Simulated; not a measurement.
Records of electronic-structure calculations.

```
! title: Phonon-limited resistivity of Ag (Fm-3m)
! method: DFT PBE, scalar-relativistic, plane waves, PAW; PAW set soft_1
! program: unnamed code
! settings of one run: cutoff 420 eV, 24×24×24 k-mesh, Methfessel-Paxton occupations, smearing width 0.2 eV, 40×40×40 scattering mesh, 8×8×8 q-mesh, PAW set soft 1
! cost: 7 runs, 3.7 min in all on 1 × NVIDIA GB200 with 16 threads of Arm Neoverse V2, shared host (the runs of this entry)
! notes: In the run quoted no mode is imaginary at the wavevectors of the 8×8×8 mesh; wavevectors off that mesh are interpolated. Only scattering by harmonic phonons counts; impurities, grain boundaries and thermal expansion are left out.
! run: PBE, q 8×8×8, k 24×24×24, scattering 40×40×40
! coupling constant λ: 0.144
! log mean phonon energy ħω_log: 11.7 meV
! states at the Fermi level: 0.138 states/eV/spin/cell
! resistivity at 300 K: 1.93 μΩ cm
! Drude plasma energy: 8.96 eV
! resistivity times mean free path: 8.70 × 10⁻¹⁶ Ω m²
! Hall coefficient at 300 K: -8.7 × 10⁻¹¹ m³/C
! change between its two finest scattering meshes: λ 2 %
! time of that run: 2.6 min
CELL_PARAMETERS angstrom
0.00000 2.07569 2.07569
2.07569 0.00000 2.07569
2.07569 2.07569 0.00000
ATOMIC_POSITIONS crystal
Ag 0.00000 0.00000 0.00000
```

```
! title: HfB2 (P6/mmm): electron–phonon coupling and resistivity
! method: DFT PBE, scalar-relativistic, plane waves, PAW; PAW set soft_1
! program: unnamed code
! settings of one run: cutoff 420 eV, 18×18×16 k-mesh, Methfessel-Paxton occupations, smearing width 0.2 eV, 30×30×20 scattering mesh, 6×6×4 q-mesh, PAW set soft 1
! cost: 7 runs, 8.4 min in all on 1 × NVIDIA GB200 with 16 threads of Arm Neoverse V2, shared host (the runs of this entry)
! notes: The program’s warnings: phonon interpolation lacks quadrupole term. The resistivity is not converged: the component that moves most changes by 15 % between the two finest meshes at 300 K. No spin–orbit coupling, which matters for Hf. In the run quoted no mode is imaginary at the wavevectors of the 6×6×4 mesh; wavevectors off that mesh are interpolated. Only scattering by harmonic phonons counts; impurities, grain boundaries and thermal expansion are left out.
! run: PBE, q 6×6×4, k 18×18×16, scattering 30×30×20
! coupling constant λ: 0.129
! log mean phonon energy ħω_log: 38.5 meV
! states at the Fermi level: 0.136 states/eV/spin/cell
! resistivity at 300 K: 4.76, 4.76, 5.76 μΩ cm (xx, yy, zz)
! Drude plasma energy: 4.78, 4.78, 4.59 eV (xx, yy, zz)
! resistivity times mean free path: 21.1, 21.1, 22.8 × 10⁻¹⁶ Ω m² (xx, yy, zz)
! Hall coefficient at 300 K: -211, -211, -118 (field along x, y, z) × 10⁻¹¹ m³/C
! change between its two finest scattering meshes: λ 17 %, resistivity at 300 K 15 %
! time of that run: 4.4 min
CELL_PARAMETERS angstrom
3.14391 0.00000 0.00000
-1.57196 2.72271 0.00000
0.00000 0.00000 3.48996
ATOMIC_POSITIONS crystal
Hf 0.00000 0.00000 0.00000
B 0.33333 0.66667 0.50000
B 0.66667 0.33333 0.50000
```

[Logs are printed without paths, hosts, clocks, repeated set-up lines and the standing remarks that a program may print on its own settings, such as how far it seeks lower states.]

[Hosts, paths, dates, database ids (printed as entryN), source tags and the programs' standing remarks are cut or masked in the printed files.]
